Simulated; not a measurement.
Rows from a G0W0 calculation on Ga2Se3 (Imm2) (G0W0 on LDA, plane waves, PAW; PAW set soft_1; 6×6×6 mesh, 465 empty bands, screening to 138 eV, PAW set soft_1 files), in eV. Spin-orbit coupling is left out.

```tsv
row	k	band	start	Σx	Σc at the solution	Vxc
A	Γ	c1	6.969	-10.708	-3.346	-14.664
B	(-0.500, -0.500, -0.500)	v1	6.558	-18.047	1.805	-15.621
C	Γ	c2	8.538	-8.436	-4.171	-13.082
D	Γ	v1	6.431	-17.880	1.749	-15.519
E	(-0.500, -0.500, -0.500)	c2	8.161	-10.961	-3.929	-15.532
F	(-0.500, -0.500, -0.500)	c1	8.062	-9.576	-3.854	-14.026
```

**Question.** Work out each quasiparticle level and how far it moved.

The quasiparticle equation reads E = start + Σx + Σc(E) − Vxc.

```tsv
row	E (eV)	shift (eV)
A	7.579	+0.611
B	5.937	−0.621
C	9.013	+0.474
D	5.819	−0.612
E	8.803	+0.642
F	8.658	+0.596
```

The gap over the computed points goes from 0.41 eV to 1.64 eV.

Limits: not at the basis limit; no spin-orbit coupling.

Cost of the run (G0W0, LDA, Ga2Se3, 5 atoms, k-mesh 6×6×6, cutoff 420 eV, 465 empty bands, screening cutoff 138 eV, contour deformation): 5 min of wall time on 1 × NVIDIA H100 80GB HBM3 (shared by up to 6 runs) with 3 threads of AMD EPYC 7R13 (Zen 3), shared host.

[Paths, hosts, dates, memory and timing lines, banners, echoed tables and standing remarks are left out of the program output.]

[Logs are printed without paths, hosts, clocks, repeated set-up lines and the standing remarks that a program may print on its own settings, such as how far it seeks lower states.]

[Runs of the session that timed out or met a known fault of the program may be left out.]

[Cells called generated may have been cut or substituted from an entry of the Crystallography Open Database or the Materials Project.]

[Hosts, paths, dates, database ids (printed as entryN), source tags and the programs' standing remarks are cut or masked in the printed files.]
